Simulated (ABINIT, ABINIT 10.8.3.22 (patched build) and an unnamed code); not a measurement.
## Do two plane-wave codes agree on AlN (P6_3mc)?

Aim: repeat a many-body step on AlN (P6_3mc) in a second program.

Calculated with ABINIT 10.8.3.22 (patched build) and the unnamed code; LDA and many-body steps on it, plane waves.

Most raw output is cut from this account.

The database entry behind the starting cell differs from later determinations by our own check (inner coordinate u about 0.002 short), so it need not match the best structure at ambient conditions.

### Step 1. Starting point

The structure is hexagonal, space group P6_3mc (No. 186). The conventional cell has a = 3.113 Å, b = 3.113 Å, c = 4.981 Å, α = 90.00°, β = 90.00°, γ = 120.00°. Nearest to Al lie 4 N at 1.89 Å. Nearest to N lie 4 Al at 1.89 Å. Farther neighbours and most contacts between anions are not listed.

The cell and positions come from the Crystallography Open Database and are kept as given unless a step says otherwise.

### Step 2. Empty states on the mesh, 3×3×2 mesh, 144 bands

This step: ABINIT 10.8.3.22 (patched build); DFT, LDA, plane waves, norm-conserving pseudopotentials.

The sums over transitions need many empty states on a uniform mesh; this step solves for them.

Input file run.abi:

```
acell 3*1.0 Angstrom
rprim 
  3.113000000011 -0.000000000003 0.000000000000
  -1.556500000003 2.695937081992 0.000000000000
  0.000000000000 0.000000000000 4.981000000000
ntypat 2
znucl 13 7
natom 4
typat 1 1 2 2
xred 
  0.333333333333 0.666666666667 0.000000000000
  0.666666666667 0.333333333333 0.500000000000
  0.333333333333 0.666666666667 0.380000000000
  0.666666666667 0.333333333333 0.880000000000
pp_dirpath "pseudos"
pseudos "Al.upf, N.upf"
ecut 36
ngkpt 3 3 2
nshiftk 1
shiftk 0 0 0
kptopt 1
chksymbreak 0
iscf -2
irdden 1
istwfk *1
nband 144
nbdbuf 12
tolwfr 1e-09
nstep 60
prtvol 0
indata_prefix "in"
outdata_prefix "out"
tmpdata_prefix "tmp"
```

Started as:

```
$ abinit run.abi > log
```

Numbers from this step:

* gap: 4.255 eV
* k of the valence top: 0, 0, 0
* k of the conduction bottom: 0, 0, 0
* least direct gap: 4.255 eV
* k points computed: 6
* lowest point of the top converged band, above the valence top: 105.1091 eV

On this mesh the gap is 4.255 eV.

The density comes from a self-consistent run that is not shown.

### Step 3. Screening, 3×3×2 mesh, 58 bands, screening to 141.5 eV

The RPA dielectric matrix is built and inverted for each q.

This step: RPA screening on LDA, plane waves, norm-conserving pseudopotentials.

run.abi: that of step 2 with these lines changed.

```diff
@@ -22,10 +22,11 @@
 chksymbreak 0
-iscf -2
-irdden 1
 istwfk *1
-nband 144
-nbdbuf 12
-tolwfr 1e-09
-nstep 60
-prtvol 0
+occopt 1
+irdwfk 1
+optdriver 3
+nband 58
+ecuteps 5.2
+inclvkb 2
+awtr 1
+symchi 1
 indata_prefix "in"
```

Started as:

```
$ abinit run.abi > log
```

Numbers from this step:

* ε∞ with local fields, on this mesh, along the program's q direction: 5.048
* the same without local fields: 5.521
* plasma frequency: 22.97 eV
* plane waves in the screening matrix: 147

Local fields lower ε∞ by 9 %. On a Γ-centred mesh this coarse the value itself is usually too large, while a short band sum pulls it down.

### Step 4. ABINIT, norm-conserving, Godby-Needs plasmon pole

The self-energy is evaluated for the states that the input lists, and the levels follow from it, in one-shot runs by the linearised quasiparticle equation.

This step: G0W0 on LDA, plane waves, norm-conserving pseudopotentials.

run.abi: that of step 3 with these lines changed.

```diff
@@ -25,8 +25,15 @@
 irdwfk 1
-optdriver 3
+optdriver 4
 nband 58
+gwcalctyp 0
+ecutsigx 36
+symsigma 1
+nkptgw 1
+kptgw 
+  0.0000000000 0.0000000000 0.0000000000
+bdgw 
+  6 10
 ecuteps 5.2
-inclvkb 2
-awtr 1
-symchi 1
+irdscr 1
+ppmodel 1
 indata_prefix "in"
```

Started as:

```
$ abinit run.abi > log
```

This step gave:

```
G0W0 gap on the points computed              : 5.594 eV
starting gap on the mesh                     : 4.255 eV
k of the valence top                         : 0, 0, 0
k of the conduction bottom                   : 0, 0, 0
Z at the valence top                         : 0.793
Z at the conduction bottom                   : 0.818
least direct G0W0 gap on the computed points : 5.594 eV
```

The gap on the mesh goes from 4.26 eV to 5.59 eV, a correction of +1.34 eV.

### Step 5. Screening, 3×3×2 mesh, 58 bands, screening to 141.5 eV

This step: RPA screening on LDA, plane waves, norm-conserving pseudopotentials.

run.abi: that of step 4 with these lines changed.

```diff
@@ -25,15 +25,14 @@
 irdwfk 1
-optdriver 4
+optdriver 3
 nband 58
-gwcalctyp 0
-ecutsigx 36
-symsigma 1
-nkptgw 1
-kptgw 
-  0.0000000000 0.0000000000 0.0000000000
-bdgw 
-  6 10
 ecuteps 5.2
-irdscr 1
-ppmodel 1
+inclvkb 2
+awtr 1
+symchi 1
+gwcalctyp 2
+nfreqre 16
+freqremax 40 eV
+nfreqim 8
+spmeth 1
+nomegasf 120
 indata_prefix "in"
```

Started as:

```
$ abinit run.abi > log
```

Numbers from this step:

- ε∞ with local fields, on this mesh, along the program's q direction: 5.056
- the same without local fields: 5.530
- plasma frequency: 22.97 eV
- plane waves in the screening matrix: 147

### Step 6. ABINIT, norm-conserving, contour deformation

This step: G0W0 on LDA, plane waves, norm-conserving pseudopotentials.

run.abi: that of step 5 with these lines changed.

```diff
@@ -25,14 +25,14 @@
 irdwfk 1
-optdriver 3
+optdriver 4
 nband 58
+gwcalctyp 2
+ecutsigx 36
+symsigma 1
+nkptgw 1
+kptgw 
+  0.0000000000 0.0000000000 0.0000000000
+bdgw 
+  6 10
 ecuteps 5.2
-inclvkb 2
-awtr 1
-symchi 1
-gwcalctyp 2
-nfreqre 16
-freqremax 40 eV
-nfreqim 8
-spmeth 1
-nomegasf 120
+irdscr 1
 indata_prefix "in"
```

Started as:

```
$ abinit run.abi > log
```

This step gave:

```yaml
g0w0_gap_on_the_points_computed: 5.623 eV
starting_gap_on_the_mesh: 4.255 eV
k_of_the_valence_top: 0, 0, 0
k_of_the_conduction_bottom: 0, 0, 0
z_at_the_valence_top: 0.777
z_at_the_conduction_bottom: 0.804
least_direct_g0w0_gap_on_the_computed_points: 5.623 eV
```

Against G0W0 in ABINIT (3×3×2 mesh, 58 bands, screening to 141.5 eV, Godby-Needs plasmon pole), the gap moves by +0.029 eV.

### Step 7. The unnamed code, norm-conserving, Godby-Needs plasmon pole

This step: unnamed code; G0W0 on LDA, plane waves, norm-conserving pseudopotentials.

G0W0 replaces the xc potential by the self-energy, built once from these orbitals. Only a window of levels is corrected, while the sums run over the empty bands that the input names.

Input file input.yaml:

```yaml
crystal:
  lattice:
    - [3.113, 0.0, 0.0]
    - [-1.5565, 2.695937082, 0.0]
    - [0.0, 0.0, 4.981]
  atoms:
    - { symbol: Al, position: [0.3333333333, 0.6666666667, 0.0] }
    - { symbol: Al, position: [0.6666666667, 0.3333333333, 0.5] }
    - { symbol: "N", position: [0.3333333333, 0.6666666667, 0.38] }
    - { symbol: "N", position: [0.6666666667, 0.3333333333, 0.88] }
kpoints:
  mp_grid: { grid: [3, 3, 2] }
hamiltonian:
  xc: lda
  pseudopotentials: { kind: nc, accuracy: standard }
scf:
  occupations: { method: fixed }
gw:
  n_empty_bands: 50
  ecut_chi: 141.5
  qp_bands: [v2, c2]
  qp_kpoints: [[0.0, 0.0, 0.0]]
  screening: { model: godby_needs }
  pair_densities: pseudo
  plasmon_pole_fit_frequency: 22.9728
basis:
  ecutwfc: 979.61
```

Started as:

```
$ dft run input.yaml --threads 1 --pin off --max-ram 1382MiB --backend cpu --events-out ev --progress --plain --runs-dir out
```

The job ended after 5.8 s (1 thread; peak memory 0.27 GiB).

Numbers from this step:

```yaml
g0w0_gap_on_the_points_computed: 5.632 eV
starting_gap_on_the_mesh: 4.231 eV
z_at_the_valence_top: 0.7878
z_at_the_conduction_bottom: 0.8117
k_of_the_valence_top: 0, 0, 0
k_of_the_conduction_bottom: 0, 0, 0
gap_by_the_linearised_equation: 5.638 eV
```

Against G0W0 in ABINIT (3×3×2 mesh, 58 bands, screening to 141.5 eV, Godby-Needs plasmon pole), the gap moves by +0.038 eV.

### Step 8. The unnamed code, PAW, contour deformation

This step: G0W0 on LDA, plane waves, PAW.

input.yaml, the sections that differ from step 7:

```yaml
hamiltonian:
  xc: lda
gw:
  n_empty_bands: 50
  ecut_chi: 141.5
  qp_bands: [v2, c2]
  qp_kpoints: [[0.0, 0.0, 0.0]]
  screening: { model: contour_deformation }
# crystal, kpoints, scf: as in step 7
# basis: removed
```

Wall time 2.6 s (1 thread); peak memory 0.25 GiB.

This step gave:

```
G0W0 gap on the points computed : 5.635 eV
starting gap on the mesh        : 4.214 eV
Z at the valence top            : 0.7780
Z at the conduction bottom      : 0.8062
k of the valence top            : 0, 0, 0
k of the conduction bottom      : 0, 0, 0
gap by the linearised equation  : 5.647 eV
```

Against G0W0 in ABINIT (3×3×2 mesh, 58 bands, screening to 141.5 eV, contour deformation), the gap moves by +0.012 eV.

### Step 9. The unnamed code, norm-conserving, contour deformation

This step: G0W0 on LDA, plane waves, norm-conserving pseudopotentials.

input.yaml: that of step 8 with these lines changed.

```diff
@@ -14,2 +14,3 @@
   xc: lda
+  pseudopotentials: { kind: nc, accuracy: standard }
 scf:
@@ -22 +23,4 @@
   screening: { model: contour_deformation }
+  pair_densities: pseudo
+basis:
+  ecutwfc: 979.61
```

Run time: 5.8 s. Hardware: 1 thread; peak memory 0.27 GiB.

This step gave:

* G0W0 gap on the points computed: 5.653 eV
* starting gap on the mesh: 4.231 eV
* k of the valence top: 0, 0, 0
* k of the conduction bottom: 0, 0, 0
* gap by the linearised equation: 5.663 eV

Against G0W0 in ABINIT (3×3×2 mesh, 58 bands, screening to 141.5 eV, contour deformation), the gap moves by +0.030 eV.

### Step 10. The runs together

Times are wall times on the hardware named with each run, good to a factor of about two.

```
                                              run   mesh  bands  screening cutoff (eV)  DFT gap (eV)  gap on the mesh (eV)  direct (eV)  ε∞ used   time
ABINIT, norm-conserving, Godby-Needs plasmon pole  3×3×2     58                  141.5         4.255                 5.594        5.594     5.05      -
     ABINIT, norm-conserving, contour deformation  3×3×2     58                  141.5         4.255                 5.623        5.623     5.06      -
unnamed code, norm-conserving, Godby-Needs plasmon pole  3×3×2     58                  141.5         4.231                 5.632            -     5.06  5.8 s
                unnamed, PAW, contour deformation  3×3×2     58                  141.5         4.214                 5.635            -     5.11  2.6 s
    unnamed, norm-conserving, contour deformation  3×3×2     58                  141.5         4.231                 5.653            -     5.06  5.8 s
```

### Step 11. What came out

```yaml
abinit_norm_conserving_godby_needs_plasmon_pole: 5.594 eV
abinit_norm_conserving_contour_deformation: 5.623 eV
dft_norm_conserving_godby_needs_plasmon_pole: 5.632 eV
dft_paw_contour_deformation: 5.635 eV
dft_norm_conserving_contour_deformation: 5.653 eV
known_limits: not at the basis limit; coarse k mesh
```

What this shows: unnamed code, norm-conserving, Godby-Needs plasmon pole lies +0.038 eV from ABINIT, norm-conserving, Godby-Needs plasmon pole; the starts differ by −0.024 eV and the shifts by +0.062 eV. The unnamed code solves the quasiparticle equation for its root while ABINIT linearises it; linearised, the unnamed code gives 5.638 eV, +0.044 eV from ABINIT. The unnamed code, PAW, contour deformation lies +0.012 eV from ABINIT, norm-conserving, contour deformation; the starts differ by −0.041 eV and the shifts by +0.053 eV. The unnamed code solves the quasiparticle equation for its root while ABINIT linearises it; linearised, the unnamed code gives 5.647 eV, +0.024 eV from ABINIT. The unnamed code, norm-conserving, contour deformation lies +0.030 eV from ABINIT, norm-conserving, contour deformation; the starts differ by −0.024 eV and the shifts by +0.054 eV. The unnamed code solves the quasiparticle equation for its root while ABINIT linearises it; linearised, the unnamed code gives 5.663 eV, +0.040 eV from ABINIT. Rows with PAW differ in potentials and in the treatment of core-valence exchange; only pairs with norm-conserving files and the same frequency model test the programs themselves. The unnamed code builds its density on the GW mesh itself and its time holds the whole chain; ABINIT read a density from a denser mesh. Bands and cutoff are finite, so the gap is not at the basis limit. The miss can reach some tenths of an eV and take either sign; the mesh is an error of its own. In the G0W0 runs levels were corrected at 1 k point alone, so a gap called «on the mesh» is the least over those, and an edge elsewhere would be missed. The 3×3×2 mesh is coarse for this cell (its supercell is 9 Å along the shortest edge). The RPA ε∞ on it, from the LDA start, is 4.54 and 5.32; such meshes misread the long-range screening, most where the gap is narrow.

[Paths, hosts, dates, memory and timing lines, banners, echoed tables and standing remarks are left out of the program output.]

[Logs are printed without paths, hosts, clocks, repeated set-up lines and the standing remarks that a program may print on its own settings, such as how far it seeks lower states.]

[Runs of the session that timed out or met a known fault of the program may be left out.]

[Hosts, paths, dates, database ids (printed as entryN), source tags and the programs' standing remarks are cut or masked in the printed files.]

[G0W0 gaps are taken among the corrected bands and points alone; a level outside them can change the order at an edge.]

[Where the unnamed code stands beside ABINIT at settings called matched, ABINIT's density can come from a denser mesh and the files from another edition; pairs whose starting gaps differed by over 0.03 eV were left out, so agreement reads better than it is.]
